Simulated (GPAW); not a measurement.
**I K ELNES/XANES of CsI (Pm-3m) from DFT**

What does one-electron theory with a core hole give for the I K edge of CsI (Pm-3m)?

Program: GPAW 26.7.0. Level of theory: X-ray absorption from dipole matrix elements to empty bands, plane-wave PAW LDA. Results are calculated unless marked as measured.

### 1. The structure

It takes space group Pm-3m (No. 221, cubic). The conventional cell has a = 4.567 Å, b = 4.567 Å, c = 4.567 Å, α = 90.00°, β = 90.00°, γ = 90.00°. Cs has 8 I at 3.95 Å nearest. Nearest to I lie 8 Cs at 3.95 Å. Farther neighbours and most contacts between anions are not listed.

As a file:

```
Cs I
1.0
     4.56670    0.00000    0.00000
     0.00000    4.56670    0.00000
     0.00000    0.00000    4.56670
Cs I
1 1
Cartesian
  0.0000 0.0000 0.0000
  2.2833 2.2833 2.2833
```

### 2. Ground state of the crystal

A plain self-consistent run shows whether there is a gap, which decides the set-up of the core-hole run.

Contents of scf.py:

```python
import numpy as np
from ase import Atoms
from ase.parallel import parprint, paropen
from gpaw import GPAW, PW, FermiDirac, Mixer, MixerDif, setup_paths
from gpaw.test import gen
setup_paths.insert(0, '.')
gen('I', name='nch1s', xcname='LDA', corehole=(1, 0, 0), write_xml=True)
from gpaw.mpi import world
world.barrier()

atoms = Atoms('CsI',
    cell=[[4.5667, 0, 0],
     [0, 4.5667, 0],
     [0, 0, 4.5667]],
    scaled_positions=[[0, 0, 0],
     [0.5, 0.5, 0.5]],
    pbc=True)
atoms.calc = calc = GPAW(legacy_gpaw=True, mode=PW(430), xc='LDA', setups={1: 'nch1s'},
    kpts={'size': (6, 6, 6), 'gamma': True}, occupations=FermiDirac(0.05),
    charge=0, mixer=Mixer(0.1, 5, 50), maxiter=150,
    convergence={'density': 0.0001}, txt='scf.txt')
energy = atoms.get_potential_energy() + calc.get_reference_energy()
ef = calc.get_fermi_level()
out = dict(energy=energy, fermi=ef, forces=atoms.get_forces().tolist())
parprint(f'all-electron energy {energy:.4f} eV, Fermi level {ef:.4f} eV')
ev = np.array([[calc.get_eigenvalues(k, s) for k in range(len(calc.get_ibz_k_points()))] for s in range(calc.get_number_of_spins())])
out['homo'], out['lumo'], out['counts'] = ev[ev < ef].max(), ev[ev > ef].min(), sorted(set((ev < ef).sum((0, 2)).tolist()))
out['filled'] = (ev[:, 0] < ef).sum(1).tolist()
import json
with paropen('out.json', 'w') as f:
    json.dump(out, f)
```

On the command line:

```console
$ OMP_NUM_THREADS=1 mpirun -n 4 gpaw python scf.py
```

Numbers of over 12 decimals in the logs are rounded to 6 here.

What it wrote:

```text
Input parameters:
  convergence: {density: 0.0001}
  kpts: {gamma: True,
         size: (6, 6, 6)}
  maxiter: 150
  mixer: {backend: pulay,
          beta: 0.1,
          method: separate,
          nmaxold: 5,
          weight: 50}
  mode: {ecut: 430.0,
         name: pw}
  occupations: {fixmagmom: False,
                name: fermi-dirac,
                width: 0.05}
  setups: {1: nch1s}

Initialize ...

[... PAW data sets ...]

Reference energy: -405017.750490  # eV

Spin-paired calculation

[... convergence settings ...]
Symmetries present (total): 48
  [... symmetry matrices ...]

216 k-points: 6 x 6 x 6 Monkhorst-Pack grid + [1/12,1/12,1/12]
20 k-points in the irreducible part of the Brillouin zone
       k-points in crystal coordinates                weights
   0:     0.00000000    0.00000000    0.00000000          1/216
   1:     0.16666667    0.00000000    0.00000000          6/216
   2:     0.16666667    0.16666667    0.00000000         12/216
   3:     0.16666667    0.16666667    0.16666667          8/216
   4:     0.33333333    0.00000000    0.00000000          6/216
   5:     0.33333333    0.16666667    0.00000000         24/216
   6:     0.33333333    0.16666667    0.16666667         24/216
   7:     0.33333333    0.33333333    0.00000000         12/216
   8:     0.33333333    0.33333333    0.16666667         24/216
   9:     0.33333333    0.33333333    0.33333333          8/216
          ...
  19:     0.50000000    0.50000000    0.50000000          1/216

Wave functions: Plane wave expansion
  Cutoff energy: 430.000 eV
  Number of coefficients (min, max): 1904, 1956
  Pulay-stress correction: 0.000000 eV/Ang^3 (de/decut=0.000000)
  Using FFTW library
  Wavefunction extrapolation:
    Improved wavefunction reuse through dual PAW basis

Occupation numbers: Fermi-Dirac:
  width: 0.0500  # eV

Eigensolver
   Davidson(niter=2)

Densities:
  Coarse grid: 24*24*24 grid
  Fine grid: 48*48*48 grid
  Total Charge: 0.000000

Density mixing:
  Method: separate
  Backend: pulay
  Linear mixing parameter: 0.1
  old densities: 5
  Width of damping distribution: 1.1
  Damping of long wavelength oscillations: 50

[... Hamiltonian set-up ...]
Number of atoms: 2
Number of atomic orbitals: 9
Number of bands in calculation: 9
Number of valence electrons: 16
Bands to converge: occupied

... initialized

Initializing position-dependent things.

Density initialized from atomic densities
Creating initial wave functions:
  9 bands from LCAO basis set

Positions:
   0 Cs     0.000000    0.000000    0.000000    ( 0.0000,  0.0000,  0.0000)
   1 I      2.283350    2.283350    2.283350    ( 0.0000,  0.0000,  0.0000)

Unit cell:
           periodic     x           y           z      points  spacing
  1. axis:    yes    4.566700    0.000000    0.000000    24     0.1903
  2. axis:    yes    0.000000    4.566700    0.000000    24     0.1903
  3. axis:    yes    0.000000    0.000000    4.566700    24     0.1903

  Lengths:   4.566700   4.566700   4.566700
  Angles:   90.000000  90.000000  90.000000

Effective grid spacing dv^(1/3) = 0.1903

iter:   1    -6.352294
iter:   2    -6.278201   -2.37  -1.26
iter:   3    -6.135130   -2.12  -1.33
iter:   4    -6.123109   -2.81  -1.60
iter:   5    -6.120581   -3.15  -1.76
iter:   6    -6.118465c  -4.11  -2.25
iter:   7    -6.118386c  -3.73  -2.46
iter:   8    -6.117923c  -4.48  -2.53
iter:   9    -6.117977c  -5.14  -3.16
iter:  10    -6.117916c  -5.24  -2.92
iter:  11    -6.117916c  -6.98  -4.07c
iter:  12    -6.117916c  -7.33  -4.25c
iter:  13    -6.117916c  -7.60c -4.35c

Converged after 13 iterations.

Dipole moment: (0.000000, -0.000000, -0.000000) |e|*Ang

Energy contributions relative to reference atoms: (reference = -405017.750490)

Kinetic:         +5.015301
Potential:       -4.870648
External:        +0.000000
XC:              -6.195359
Entropy (-ST):   -0.000000
Local:           -0.067210
SIC:             +0.000000
--------------------------
Free energy:     -6.117916
Extrapolated:    -6.117916

Showing only first 2 kpts
 Kpt  Band  Eigenvalues  Occupancy
  0     6      2.21882    2.00000
  0     7      2.21882    2.00000
  0     8      5.84231    0.00000

  1     6      2.17991    2.00000
  1     7      2.17991    2.00000
  1     8      6.44813    0.00000

Fermi level: 3.79399

Gap: 3.533 eV
Transition (v -> c):
  (s=0, k=16, n=7, [0.50, 0.50, 0.00]) -> (s=0, k=0, n=8, [0.00, 0.00, 0.00])
Direct/indirect transitions are different
Direct gap: 3.623 eV
Transition at: (s=0, k=0, n=7, [0.00, 0.00, 0.00])

Forces in eV/Ang:
  0 Cs   -0.00000    0.00000    0.00000
  1 I     0.00000    0.00000   -0.00000
Scalar-relativistic atomic LDA calculation for I (Iodine, Z=53)
Core hole in 1s state (1s occupation: 2.0)
750 radial gridpoints.
|------------------------------------------------|
|------------------------------------------------|
[... the atom generator's iteration count ...]

Energy contributions:
-------------------------
Kinetic:    +7449.955612
XC:          -175.139014
Potential: -14381.528657
-------------------------
Total:      -7106.712060

state      eigenvalue         ekin         rmax
-----------------------------------------------
1s^2.0 : -1209.139615  1543.035640        0.018
2s^2.0 :  -186.928855   323.216333        0.099
2p^6.0 :  -168.047964   304.619507        0.079
3s^2.0 :   -37.712101    93.981618        0.286
3p^6.0 :   -31.567703    87.105136        0.280
3d^10.0:   -22.279455    79.604171        0.232
4s^2.0 :    -6.613382    26.829787        0.681
4p^6.0 :    -4.680349    23.091242        0.715
4d^10.0:    -1.849952    16.785462        0.778
5s^2.0 :    -0.647743     4.526909        1.696
5p^5.0 :    -0.266097     2.796681        2.019
-----------------------------------------------
(units: Bohr and Hartree)

Generating PAW setup
Kinetic energy of the core from tauc = 7665.929858056256
Cutoffs:
rc(s)=2.200
rc(p)=2.200
rc(d)=2.200
rc(vbar)=1.980
rc(comp)=2.200
rc(nct)=2.200

Kinetic energy of the core states: 7426.918390
Charge: 0.0
Core electrons: 46.0
Valence electrons: 7.0
Pseudo-core charge: 1.967241
Shape function alpha=2.066
Pseudo-electron charge 9.858615
state    eigenvalue         norm
--------------------------------
5s(2) :    -0.647743     1.314114
*s    :     0.352257
5p(5) :    -0.266097     1.052629
*p    :     0.733903
*d    :     0.000000
--------------------------------

Diagonalizing with gridspacing h=0.050

state   all-electron     PAW
-------------------------------
5s:      -0.647743    -0.648146
5p:      -0.266097    -0.266411
*d:                    0.036048
*f:                    0.073074
-------------------------------
all-electron energy -405023.8684 eV, Fermi level 3.7940 eV
```

It took 6 s on 4 MPI ranks of Arm Neoverse V2, shared host; peak memory 0.17 GiB; 20 s of CPU time.

The mesh shows a gap of 3.53 eV, so the hole is first treated in a charged cell, without the excited electron.

### 3. Spectrum without a core hole, I atom 2

Without a hole the spectrum is the empty density of states of the right symmetry on the absorber, weighted by matrix elements. It needs only the small cell and serves as the baseline. The data set with a hole of occupation 0 only carries the core orbital.

The absorber has 8 Cs at 3.95 Å (cubic, site symmetry m-3m).

Contents of xas.py:

```python
import numpy as np
from ase import Atoms
from ase.parallel import parprint, paropen
from gpaw import GPAW, PW, FermiDirac, Mixer, MixerDif, setup_paths
from gpaw.test import gen
setup_paths.insert(0, '.')
gen('I', name='nch1s', xcname='LDA', corehole=(1, 0, 0), write_xml=True)
from gpaw.mpi import world
world.barrier()

atoms = Atoms('CsI',
    cell=[[4.5667, 0, 0],
     [0, 4.5667, 0],
     [0, 0, 4.5667]],
    scaled_positions=[[0, 0, 0],
     [0.5, 0.5, 0.5]],
    pbc=True)
atoms.calc = calc = GPAW(legacy_gpaw=True, mode=PW(430), xc='LDA', setups={1: 'nch1s'},
    kpts={'size': (6, 6, 6), 'gamma': True}, occupations=FermiDirac(0.02),
    charge=0, mixer=Mixer(0.1, 5, 50), maxiter=150,
    convergence={'density': 0.0001}, txt='scf.txt')
energy = atoms.get_potential_energy() + calc.get_reference_energy()
ef = calc.get_fermi_level()
out = dict(energy=energy, fermi=ef, forces=atoms.get_forces().tolist())
parprint(f'all-electron energy {energy:.4f} eV, Fermi level {ef:.4f} eV')
ev = np.array([[calc.get_eigenvalues(k, s) for k in range(len(calc.get_ibz_k_points()))] for s in range(calc.get_number_of_spins())])
out['homo'], out['lumo'], out['counts'] = ev[ev < ef].max(), ev[ev > ef].min(), sorted(set((ev < ef).sum((0, 2)).tolist()))
out['filled'] = (ev[:, 0] < ef).sum(1).tolist()

from ase.units import Ha
from gpaw.xas import dipole_matrix_elements
nb = int(calc.get_number_of_electrons() / 2) + 60
top, nb = nb, nb + 8 + nb // 12
nscf = calc.fixed_density(kpts={'size': (4, 4, 4), 'gamma': True}, nbands=nb,
    convergence={'bands': top, 'eigenstates': 1e-5}, maxiter=60, txt='nscf.txt')
cell = atoms.cell.array
ops = [cell.T @ U.T @ np.linalg.inv(cell.T) for U in nscf.wfs.kd.symmetry.op_scc]
filled = [8]  # bands filled in the ground state, by spin
E = np.arange(-25, 34, 0.1)
fwhm = np.interp(E, [4, 25], [10.6, 10.6])
Y, X, zero, highest = 0, 0, 1e9, 1e9
for spin in range(nscf.get_number_of_spins()):
    wfs = nscf.wfs
    A = dipole_matrix_elements(wfs.setups[1])
    eps = np.zeros((wfs.kd.nibzkpts, nb))
    d = np.zeros((3, A.shape[1], wfs.kd.nibzkpts, nb), complex)
    for kpt in wfs.kpt_u:
        if kpt.s == spin and 1 in kpt.P_ani:
            eps[kpt.k] = kpt.eps_n * Ha
            d[:, :, kpt.k] = (kpt.weight * wfs.nspins / 2) ** 0.5 * np.inner(A, kpt.P_ani[1])
    world.sum(eps)
    world.sum(d)
    T = np.einsum('amkn,bmkn->abkn', d, d.conj()).real
    T = sum(np.einsum('ai,ijkn,bj->abkn', R, T, R) for R in ops) / len(ops)
    empty = np.ones_like(eps, bool) & (np.arange(nb) >= filled[spin])
    zero, highest = min(zero, eps[empty].min()), min(highest, eps[:, top - 1].min())
    lines = [(eps, T, empty)] if spin == 0 else lines + [(eps, T, empty)]
for eps, T, empty in lines:
    f = np.einsum('aakn->akn', T).reshape(3, -1)
    x = eps.ravel() - zero
    w = np.interp(x, E, fwhm) / 2.35482
    g = np.exp(-0.5 * ((E[:, None] - x) / w) ** 2) / (w * (2 * np.pi) ** 0.5)
    Y = Y + (f * empty.ravel()) @ g.T
    X = X + (f * ~empty.ravel()) @ g.T
out.update(E=E.round(2).tolist(), xas=Y.tolist(), xes=X.tolist(), zero=zero, valid=highest - zero, nk=len(eps), nb=nb)
for i in range(0, len(E), 10):
    parprint(f'{E[i]:7.2f}', *(f'{v:10.3e}' for v in Y[:, i]))
import json
with paropen('out.json', 'w') as f:
    json.dump(out, f)
```

On the command line:

```console
$ OMP_NUM_THREADS=1 mpirun -n 4 gpaw python xas.py
```

What it wrote:

```text
Input parameters:
  convergence: {density: 0.0001}
  kpts: {gamma: True,
         size: (6, 6, 6)}
  maxiter: 150
  mixer: {backend: pulay,
          beta: 0.1,
          method: separate,
          nmaxold: 5,
          weight: 50}
  mode: {ecut: 430.0,
         name: pw}
  occupations: {fixmagmom: False,
                name: fermi-dirac,
                width: 0.02}
  setups: {1: nch1s}

Initialize ...

[...]
*p    :     0.733903
*d    :     0.000000
--------------------------------

Diagonalizing with gridspacing h=0.050

state   all-electron     PAW
-------------------------------
5s:      -0.647743    -0.648146
5p:      -0.266097    -0.266411
*d:                    0.036048
*f:                    0.073074
-------------------------------
all-electron energy -405023.8684 eV, Fermi level 3.7940 eV
[...]
32.00  1.169e-08  1.169e-08  1.169e-08
  33.00  1.150e-08  1.150e-08  1.150e-08
[key lines of the parts left out:]
Converged after 13 iterations.
Dipole moment: (-0.000000, -0.000000, -0.000000) |e|*Ang
Free energy:     -6.117916
Fermi level: 3.79399
```

Elapsed: 9 s, on 4 MPI ranks; peak memory 0.19 GiB.

The I K spectrum, I atom 2, no core hole (energy from the lowest empty level; intensity scaled to a mean of 1 over the first 20 eV):

```
E (eV)  intensity
  -2.0       0.34
  -1.0       0.44
   0.0       0.55
   1.0       0.66
   2.0       0.77
   3.0       0.86
   4.0       0.94
   5.0       0.99
   6.0       1.03
   7.0       1.05
   8.0       1.05
   9.0       1.05
  10.0       1.05
  11.0       1.05
  12.0       1.05
  13.0       1.06
  14.0       1.06
  15.0       1.07
  16.0       1.08
  17.0       1.09
  18.0       1.10
  19.0       1.11
  20.0       1.12
  21.0       1.12
  22.0       1.13
  23.0       1.13
  24.0       1.13
  25.0       1.13
  26.0       1.13
  27.0       1.12
  28.0       1.11
  29.0       1.10
  30.0       1.08
  31.0       1.06
```

Main maxima below 25 eV (height): 24.4 eV (1.13). A K edge sees empty p states on the absorber.

The same matrix elements for filled bands give the I K emission of I atom 2 (ground-state approximation; energy from the lowest empty level, largest value 1):

```
E (eV)  emission
-24.00      0.00
-23.25      0.00
-22.50      0.00
-21.75      0.00
-21.00      0.00
-20.25      0.00
-19.50      0.00
-18.75      0.01
-18.00      0.01
-17.25      0.02
-16.50      0.03
-15.75      0.04
-15.00      0.06
-14.25      0.09
-13.50      0.12
-12.75      0.17
-12.00      0.23
-11.25      0.30
-10.50      0.38
 -9.75      0.47
 -9.00      0.57
 -8.25      0.67
 -7.50      0.77
 -6.75      0.85
 -6.00      0.92
 -5.25      0.97
 -4.50      1.00
 -3.75      0.99
 -3.00      0.97
 -2.25      0.91
 -1.50      0.84
 -0.75      0.75
  0.00      0.65
  0.75      0.55
  1.50      0.45
  2.25      0.36
  3.00      0.28
```

Emission maxima: -4.2 eV (1.00).

### 4. Supercell without a hole, the energy reference

The photon energy needs a difference of total energies, so the cell and mesh of the coming hole run are first run without a hole.

Changes to scf.py since step 2:

```diff
@@ -10,11 +10,17 @@
 
-atoms = Atoms('CsI',
-    cell=[[4.5667, 0, 0],
-     [0, 4.5667, 0],
-     [0, 0, 4.5667]],
+atoms = Atoms('Cs4I4',
+    cell=[[4.5667, 4.5667, 4.5667],
+     [-4.5667, 4.5667, -4.5667],
+     [-4.5667, -4.5667, 4.5667]],
     scaled_positions=[[0, 0, 0],
-     [0.5, 0.5, 0.5]],
+     [0, 0.5, 0.5],
+     [0.5, 0, 0.5],
+     [0.5, 0.5, 0],
+     [0.5, 0, 0],
+     [0.5, 0.5, 0.5],
+     [0, 0, 0.5],
+     [0, 0.5, 0]],
     pbc=True)
-atoms.calc = calc = GPAW(legacy_gpaw=True, mode=PW(430), xc='LDA', setups={1: 'nch1s'},
-    kpts={'size': (6, 6, 6), 'gamma': True}, occupations=FermiDirac(0.05),
+atoms.calc = calc = GPAW(legacy_gpaw=True, mode=PW(430), xc='LDA', setups={4: 'nch1s'},
+    kpts={'size': (3, 3, 3), 'gamma': True}, occupations=FermiDirac(0.02),
     charge=0, mixer=Mixer(0.1, 5, 50), maxiter=150,
```

On the command line:

```console
$ OMP_NUM_THREADS=1 mpirun -n 4 gpaw python scf.py
```

What it wrote:

```text
Input parameters:
  convergence: {density: 0.0001}
  kpts: {gamma: True,
         size: (3, 3, 3)}
  maxiter: 150
  mixer: {backend: pulay,
          beta: 0.1,
          method: separate,
          nmaxold: 5,
          weight: 50}
  mode: {ecut: 430.0,
         name: pw}
  occupations: {fixmagmom: False,
                name: fermi-dirac,
                width: 0.02}
  setups: {4: nch1s}

Initialize ...

[...]
5s(2) :    -0.647743     1.314114
*s    :     0.352257
5p(5) :    -0.266097     1.052629
*p    :     0.733903
*d    :     0.000000
--------------------------------

Diagonalizing with gridspacing h=0.050

state   all-electron     PAW
-------------------------------
5s:      -0.647743    -0.648146
5p:      -0.266097    -0.266411
*d:                    0.036048
*f:                    0.073074
-------------------------------
all-electron energy -1620095.4712 eV, Fermi level 3.7940 eV
[key lines of the parts left out:]
Converged after 12 iterations.
Dipole moment: (0.000000, -0.000000, -0.000000) |e|*Ang
Free energy:    -24.469237
Fermi level: 3.79398
```

Run time: 9.8 s. Hardware: 4 MPI ranks; peak memory 0.23 GiB.

Reference energy: -1620095.471 eV with the cores included.

[end of part 1 of 3]

[Banner, clock and machine lines of the logs are left out without a mark of their own.]

[Logs are printed without paths, hosts, clocks, repeated set-up lines and the standing remarks that a program may print on its own settings, such as how far it seeks lower states.]

[Hosts, paths, dates, database ids (printed as entryN), source tags and the programs' standing remarks are cut or masked in the printed files.]

[Lists of maxima count a maximum above −3 eV only where it reaches 4 % of the highest in the window and stands out from its surroundings by 2 % of it (1.5 % where it reaches 55 %); shoulders and weaker maxima are passed over, and of the rest the first, up to two pre-edge ones and the few strongest are named.]
